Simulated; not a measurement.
# GaN (P6_3mc): V_Ga, q = +1

One charge state (+1) of a vacancy in GaN (P6_3mc), run in a cell of 72 host atoms with 1 Ga taken out.

Method: plane-wave PAW DFT, r2SCAN and HSE06; relaxation and single points of a defect supercell at fixed charge in a uniform background.

### Step 1. Starting point

The cell holds 71 atoms: 35 Ga and 36 N. Its edges and angles: a = 9.550 Å, b = 9.550 Å, c = 10.368 Å, α = 90.0°, β = 90.0°, γ = 120.0°. It derives from GaN (space group P6_3mc). Nearest the centre at fractional (0.444, 0.556, 0.500): N11 at 1.95 Å, N42 at 1.95 Å, N34 at 1.95 Å, N39 at 1.95 Å, Ga13 at 3.18 Å, Ga44 at 3.18 Å, Ga36 at 3.18 Å, Ga9 at 3.18 Å. The cell carries charge +1.

Coordinates:

```xyz
71
Lattice="9.5498 0.0000 0.0000 -4.7749 8.2704 0.0000 0.0000 0.0000 10.3677" Properties=species:S:1:pos:R:3 pbc="T T T"
Ga    1.5916    0.9189    2.5873
Ga    0.0000    1.8378    5.1792
N     1.5916    0.9189    4.5405
N     0.0000    1.8378    1.9486
Ga    1.5916    0.9189    7.7711
Ga    0.0000    1.8378   10.3630
N     1.5916    0.9189    9.7243
N     0.0000    1.8378    7.1324
Ga    0.0000    3.6757    2.5873
Ga   -1.5917    4.5947    5.1792
N     0.0000    3.6757    4.5405
N    -1.5917    4.5947    1.9486
Ga    0.0000    3.6757    7.7711
Ga   -1.5917    4.5947   10.3630
N     0.0000    3.6757    9.7243
N    -1.5917    4.5947    7.1324
Ga   -1.5917    6.4325    2.5873
Ga   -3.1833    7.3515    5.1792
N    -1.5917    6.4325    4.5405
N    -3.1833    7.3515    1.9486
Ga   -1.5917    6.4325    7.7711
Ga   -3.1833    7.3515   10.3630
N    -1.5917    6.4325    9.7243
N    -3.1833    7.3515    7.1324
Ga    4.7750    0.9189    2.5873
Ga    3.1832    1.8378    5.1792
N     4.7750    0.9189    4.5405
N     3.1832    1.8378    1.9486
Ga    4.7750    0.9189    7.7711
Ga    3.1832    1.8378   10.3630
N     4.7750    0.9189    9.7243
N     3.1832    1.8378    7.1324
Ga    3.1833    3.6757    2.5873
N     3.1833    3.6757    4.5405
N     1.5916    4.5947    1.9486
Ga    3.1833    3.6757    7.7711
Ga    1.5916    4.5947   10.3630
N     3.1833    3.6757    9.7243
N     1.5916    4.5947    7.1324
Ga    1.5917    6.4325    2.5873
Ga    0.0000    7.3515    5.1792
N     1.5917    6.4325    4.5405
N     0.0000    7.3515    1.9486
Ga    1.5917    6.4325    7.7711
Ga    0.0000    7.3515   10.3630
N     1.5917    6.4325    9.7243
N     0.0000    7.3515    7.1324
Ga    7.9582    0.9189    2.5873
Ga    6.3666    1.8378    5.1792
N     7.9582    0.9189    4.5405
N     6.3666    1.8378    1.9486
Ga    7.9582    0.9189    7.7711
Ga    6.3666    1.8378   10.3630
N     7.9582    0.9189    9.7243
N     6.3666    1.8378    7.1324
Ga    6.3666    3.6757    2.5873
Ga    4.7749    4.5947    5.1792
N     6.3666    3.6757    4.5405
N     4.7749    4.5947    1.9486
Ga    6.3666    3.6757    7.7711
Ga    4.7749    4.5947   10.3630
N     6.3666    3.6757    9.7243
N     4.7749    4.5947    7.1324
Ga    4.7749    6.4325    2.5873
Ga    3.1833    7.3515    5.1792
N     4.7749    6.4325    4.5405
N     3.1833    7.3515    1.9486
Ga    4.7749    6.4325    7.7711
Ga    3.1833    7.3515   10.3630
N     4.7749    6.4325    9.7243
N     3.1833    7.3515    7.1324
```

The host's dielectric constants go in as inputs: (5.83, 5.83, 6.02) for the electrons alone, (10.10, 10.10, 11.19) with the ions, computed on the host (DFPT, PBEsol).

The cell's shortest repeat is 9.5 Å.

The run is spin-polarised, with the moment locked to 4 μB.

### Step 2. Geometry, r2SCAN

Each atom starts 0.05 Å or so off its site in a random direction: a symmetric start keeps its symmetry, and would miss off-centre moves and Jahn–Teller distortions. Forces are taken at one point at (¼, ¼, ¼). The cell holds 1 electron fewer than the neutral one, with a uniform background that keeps it neutral on the whole. The moment is locked at 4 μB to get this spin state; other moments, where tried, are runs of their own.

File qp1_M4.relax/input.yaml:

```yaml
crystal:
  lattice:
    - [3.18327261, 0.0, 0.0]
    - [-1.5916363, 2.75679494, 0.0]
    - [0.0, 0.0, 5.18383173]
  atoms:
    - { symbol: Ga, position: [0.666667, 0.333333, 0.499106] }
    - { symbol: Ga, position: [0.333333, 0.666667, 0.999106] }
    - { symbol: "N", position: [0.666667, 0.333333, 0.875894] }
    - { symbol: "N", position: [0.333333, 0.666667, 0.375894] }
  supercell: [3, 3, 2]
  defects: [{ vacancy: 33 }]
total_charge: 1
basis:
  ecutwfc: 500
  xc_grid: 2
hamiltonian:
  xc: r2scan
  pseudopotentials: { kind: paw, paw: { folder: soft_1 } }
kpoints:
  mp_grid: { grid: [1, 1, 1], shift: [0.25, 0.25, 0.25] }
magnetization:
  spin_polarized: true
  initial_magnetization: 4
  spin_locking: { lock_magnetization: hard }
scf:
  occupations: { method: fixed }
  max_iter: 80
output:
  forces: true
  charged_corrections:
    epsilon: [5.83, 5.83, 6.02]
    static_epsilon: [10.1, 10.1, 11.19]
    defect_position: [0.444444, 0.555556, 0.499553]
relax:
  f_tol: 0.02
  max_steps: 60
  random_displacement: { amplitude: 0.05, seed: 3558 }
checkpoint:
  write: "../qp1_M4.relax.run"
  compress: false
  write_wavefunctions: true
  write_every: 100000
```

Launch:

```sh
dft run input.yaml --threads 32 --pin off --max-ram 84787MiB --backend cuda --events-out ev --progress --plain --runs-dir out --max-vram 78GiB
```

Numbers of over 12 decimals in the logs are rounded to 6 here.

What it wrote:

```text
[... repeated set-up lines and file paths are left out, and long positions are rounded to six places ...]
Warning: This run holds its total moment fixed (magnetization.spin_locking.lock_magnetization: hard) and mixes its density by anderson or broyden (scf.mixing.algorithm, typed or taken by auto). [...]
Engine: dft, aarch64-unknown-linux-gnu
Pseudopotentials: kind: paw
Pseudopotential: Ga, paw, valence charge 13, recommended cutoff 500 eV (meta_gga), soft_1/Ga.paw
Pseudopotential: N, paw, valence charge 5, recommended cutoff 500 eV (meta_gga), soft_1/N.paw
Functional definition: r2SCAN
  parameter k0 = 0.174
  parameter k1 = 0.065
  parameter a1 = 4.9479
  exchange = r2scan_x(k0 = k0, k1 = k1, a1 = a1)
  correlation = r2scan_c
[...]
Crystal: 71 atoms, lattice volume = 818.845 Å³
Basis set: ecut = 500 eV, 20899 PW (Γ), exchange–correlation on 144×144×160 points (8 copies of the dense FFT grid, shifted against one another)
Bands: 390, of which v1, the nominal top of the filled ones, is band 317 counted from 1 (316 counted from 0)
Symmetry: 1 space group operations
k-points: 1
Non-local potential: Ga, projectors of the file, l = 0: 2, l = 1: 2, l = 2: 3, l = 3: 1
Non-local potential: N, projectors of the file, l = 0: 2, l = 1: 2, l = 2: 1
PAW form: soft (Blöchl's): semilocal exchange-correlation on the pseudo side does not see the compensation charge
PAW frozen core: Ga, regenerated for the run's functional (the file was generated under x = pbe(κ = 0.804, μ = 0.219515), c = pbe(β = 0.066725))
PAW frozen core: N, regenerated for the run's functional (the file was generated under x = pbe(κ = 0.804, μ = 0.219515), c = pbe(β = 0.066725))
PAW one-centre angular grid: Ga, 590 points (default); XC on 160 Gauss nodes
PAW one-centre angular grid: N, 302 points (default); XC on 160 Gauss nodes
Initial density: superposition of atomic densities (chi_scale 0.1, normalization cell, long waves kept (reshape's long-wave potential 0.25 eV rms))
Starting moments: Σ|m| = 4 μB on 71 of 71 sites
Initial wavefunctions: pseudopotential atomic-orbital guess
[...]
Functional: x = r2scan, c = r2scan; τ floored in thin density (d = 2e-4 eV/Å³)
SCF iter   1: F=—  HF=-146577.629309 eV  |Δ(HF+E_count)|=         —  Δρ=6.74e-2 (↑5.67e-2 ↓6.74e-2)  dr2=9.44e1  dr2_τ=2.53e0  dr2_m=2.27e0  M=4.000 μB ∫|m|=4.246 μB  Hψ=2062
preconditioner: auto → Resta (q_TF=auto, 2.614 Å⁻¹)  ε∞=4.4  [insulator: Δε(μ)=0.325 eV  Ē_g=17.778 eV  n_scr=236 (ndim 8)  ℏωp=32.7 eV  f_vac=0.001  ε∞_Penn≈4.4]
spin=Collinear: Resta preconditioning applied to the charge; magnetization (m = ρ↑ − ρ↓) channel mixes plain (no charge-response kernel on spin).
SCF iter   2: F=—  HF=-146563.819542 eV  |Δ(HF+E_count)|=    1.38e1  Δρ=3.90e-2 (↑3.90e-2 ↓3.77e-2)  dr2=3.51e1  dr2_τ=1.34e-1  dr2_m=2.78e-2  M=4.000 μB ∫|m|=4.646 μB  Hψ=1497  κ⁻¹=1.0e0(r=1)
[...]
SCF iter  13: F=-146560.399501 eV  HF=-146560.399498 eV  |Δ(HF+E_count)|=   3.36e-5  Δρ=1.94e-5 (↑1.94e-5 ↓1.91e-5)  dr2=7.52e-6  dr2_τ=6.19e-8  dr2_m=1.64e-7  M=4.000 μB ∫|m|=4.541 μB  Hψ=2056
SCF 1 converged in 13 iterations: F = -146560.399501 eV  dr2 = 7.52e-6
  greatest PAW one-centre occupation: 0.994 electrons in one spin orbital (limit 2), on the Ga atom at site 32 (counted from 0), in its partial waves of l = 2
relax step   1: F+E_penalty+E_count = -146560.39950102 eV  Δ(F+E_penalty+E_count) = +0.000e0 eV  max|allowed force component| = 2.090e0 eV/Å  Δτ_max = 0.0000 Å  (13 SCF iters, dr2 threshold 1.00e-5 eV, accepted)
[... the SCF cycles and remarks between the steps are left out from here to the last step ...]
relax step   2: F+E_penalty+E_count = -146562.45096066 eV  Δ(F+E_penalty+E_count) = -2.051e0 eV  max|allowed force component| = 8.902e-1 eV/Å  Δτ_max = 0.1955 Å  (8 SCF iters, dr2 threshold 1.00e-4 eV, accepted)
relax step   3: F+E_penalty+E_count = -146563.04375177 eV  Δ(F+E_penalty+E_count) = -5.928e-1 eV  max|allowed force component| = 8.702e-2 eV/Å  Δτ_max = 0.0764 Å  (8 SCF iters, dr2 threshold 4.95e-5 eV, accepted)
relax step   4: F+E_penalty+E_count = -146563.04707753 eV  Δ(F+E_penalty+E_count) = -3.326e-3 eV  max|allowed force component| = 8.714e-2 eV/Å  Δτ_max = 0.0397 Å  (9 SCF iters, dr2 threshold 4.73e-7 eV, accepted)
relax step   5: F+E_penalty+E_count = -146563.04963123 eV  Δ(F+E_penalty+E_count) = -2.554e-3 eV  max|allowed force component| = 7.898e-3 eV/Å  Δτ_max = 0.0158 Å  (8 SCF iters, dr2 threshold 4.75e-7 eV, accepted)
[...]
SCF 6 converged in 3 iterations: F = -146563.049631 eV  dr2 = 2.55e-8
relax step   6: F+E_penalty+E_count = -146563.04963130 eV  Δ(F+E_penalty+E_count) = -6.880e-8 eV  max|allowed force component| = 7.878e-3 eV/Å  Δτ_max = 0.0000 Å  (3 SCF iters, accepted)
[...]
iter 1 solved again at ethr=4.13e-12 eV; its pass at ethr=3.10e-3 eV (dr2=2.62e-8 eV) is discarded
SCF iter   1: F=—  HF=-146563.049631 eV  |Δ(HF+E_count)|=         —  Δρ=8.77e-7 (↑8.09e-7 ↓8.77e-7)  dr2=2.55e-8  dr2_τ=2.03e-10  dr2_m=1.75e-10  M=4.000 μB ∫|m|=4.540 μB  Hψ=2802
[...]
SCF iter   2: F=-146563.049631 eV  HF=-146563.049631 eV  |Δ(HF+E_count)|=   8.12e-9  Δρ=6.60e-7 (↑6.53e-7 ↓6.60e-7)  dr2=1.68e-8  dr2_τ=7.96e-11  dr2_m=1.41e-11  M=4.000 μB ∫|m|=4.540 μB  Hψ=1422
SCF 7 converged in 2 iterations: F = -146563.049631 eV  dr2 = 1.68e-8
[...]
NSCF: frozen V_eff on 1 k-points
the band table was solved once a step of the walk had ended and its energy, with any forces and stress, was formed, with the checks that follow a solve (2841 applications of the Hamiltonian). They found nothing against the state; [...]
SCF converged after 2 iterations
Stability not checked: this state was not tested for a lower state beside it, because the mixer in use, unlike msr1, does not test its closes by its own steps (another_mixer; see scf.mixing.algorithm and scf.lower_state_search)
Magnetization: 4.0000 μB (319.0000 up, 315.0000 down)
Absolute magnetization: 4.5464 μB (∫|ρ↑−ρ↓|, with the PAW one-centre terms)
Spin contamination: 0.0306 ħ² per cell (⟨S²⟩ above its minimum at these occupations)
Per-site moments (μB) at R_I (Å): [(0.000115051, 0.800686), (0.00207801, 0.793946), (0.0030548, 0.795017), [... 6 left out ...]
Free energy (F): -146563.049631 eV
Harris-Foulkes:  -146563.049631 eV  (|F-HF|=1.17e-8)
Internal energy: -146563.049631 eV  (E = F + TS)
E sigma→0 (E₀):  -146563.049631 eV
Fermi energy:    8.812167 (↑ 8.784929, ↓ 8.812167) eV
--- Per-component energies (eV) ---
  E_band       = -720.702003
  E_kinetic    = 8525.325273
  E_local      = -52053.042826  (includes V_loc(G=0)·N_el)
  E_nonlocal   = -1817.519638
  E_hartree    = 32582.184849
  E_xc         = -4101.572166
  E_vxc        = -4965.845610  (∫ρ·V_xc dr)
  E_paw        = -75078.718578  (= ΣΔE_a)
  E_vpaw       = -15844.959834  (= ΣTr[D̂ρ^β])
  E_aug_tail   = 0.000806  (compensation charges beyond the density's cutoff)
  E_vtau       = 270.972496  (kinetic-family band-sum trace: ∫τ·v_τ [+ j·A + Jᵃ·Aᵃ] dr)
  E_ewald      = -54595.785732
  E_core_change = -23.921620  (= ΣΔE_core)
  E_smearing   = -0.000000  (= −TS)
  E_closure    = 0.000000  (closes the sum)
  E_deformation_potential = 17.724639  (in the stress; not in F)
  Σ components = -146563.049631   (vs F -146563.049631, Δ=0.00e0)
--- Forces (eV/Å), atoms counted from 1 ---
  atom   1  Ga    -0.00161423    -0.00014981     0.00361343
  atom   2  Ga     0.00286023    -0.00136972     0.00475828
  [... 4 atoms left out ...]
  [... 65 more lines of this table ...]
  max |Σ_I F_I| component: 1.48e-2 eV/Å
--- Charged-cell corrections in eV (Makov–Payne, q = +1.000 e, ε = [10.100, 10.100, 11.190]) ---
  F (periodic)     = -146563.049631  (uncorrected; the corrections below are reported, never added to it)
  E_corr1          = +0.209877  (monopole, q²α_M/2ε̄L, of the cell on which ε is isotropic)
  F Makov-Payne    = -146562.839754  (F + E_corr1; no measured alignment; for a localised charge, not one spread in a band: unchecked)
  no potential alignment in this run, which stands beside a crystal: run the host's input off dft write-host-input, and read the two finished runs by dft place-levels (neither reads a slab, a wire or a sheet, whose cell leaves a vacuum)
--- Band table (eV) ---
  k-point 0 ↑: bands = ["-7.5379", "-7.3649", "-7.3106", "-7.2667", "-7.1239", "-7.0600", "-6.9948", "-6.9603", "-6.8918", "-6.8653", [... rest cut ...]
  k-point 0 ↓: bands = ["-7.4098", "-7.2216", "-7.1823", "-7.1101", "-6.9765", "-6.9505", "-6.8248", "-6.8159", "-6.7780", "-6.7367", [... rest cut ...]
--- Relaxed structure (6 steps of the walk, 6 accepted, 0 SCFs on fresh bases) ---
  F+E_penalty+E_count = -146563.04963130 eV   max|allowed force component| = 7.878e-3 eV/Å
  atoms:
    - { symbol: Ga, position: [0.222706, 0.110807, 0.249312] }
    - { symbol: Ga, position: [0.110294, 0.217392, 0.502324] }
    [... 4 atoms left out ...]
  [... 65 more lines of this table ...]
```

The job ended after 8.1 s (1 × NVIDIA GB200 with 32 threads of Arm Neoverse V2, shared host; peak memory 2.2 GiB; 28 s of CPU time).

Relaxation path:

```
step  energy less that of the first step (eV)  largest force component (eV/Å)
   1                                   0.0000                          2.0898
   2                                  -2.0515                          0.8902
   3                                  -2.6443                          0.0870
   4                                  -2.6476                          0.0871
   5                                  -2.6501                          0.0079
   6                                  -2.6501                          0.0079
```

The atoms that moved most (Å, from the sites as typed, ahead of the random displacement, the mean shift of all atoms taken out):

```
atom      dx      dy      dz  length
 N42   0.000   0.234  -0.083   0.248
 N11  -0.202  -0.116  -0.082   0.247
 N39   0.002  -0.002   0.245   0.245
 N34   0.190  -0.110  -0.079   0.234
Ga36   0.044  -0.025   0.007   0.051
 Ga9   0.002  -0.002  -0.051   0.051
Ga40   0.002  -0.002  -0.051   0.051
Ga41  -0.043   0.011   0.023   0.050
```

The largest force component ends at 0.0079 eV/Å, within the tolerance of 0.02 eV/Å. The energy fell by 2.65 eV, counted from the randomly displaced start.

Neighbours of the ideal centre at the end:

```
atom  distance (Å)
 N34         2.180
 N11         2.188
 N42         2.193
 N39         2.203
Ga26         3.207
Ga10         3.208
 Ga2         3.211
Ga57         3.211
 Ga9         3.213
Ga13         3.213
Ga41         3.213
Ga44         3.213
Ga40         3.214
Ga65         3.214
Ga33         3.216
Ga36         3.218
```

[end of part 1 of 2]

[Logs are printed without paths, hosts, clocks, repeated set-up lines and the standing remarks that a program may print on its own settings, such as how far it seeks lower states.]

[Hosts, paths, dates, database ids (printed as entryN), source tags and the programs' standing remarks are cut or masked in the printed files.]

[A defect's name tells the site on which it was built; relaxed atoms can leave that site.]

[For some hosts the program warned that the k-mesh of the response run may be too coarse for force constants and the static dielectric constant; such warnings are not shown here.]
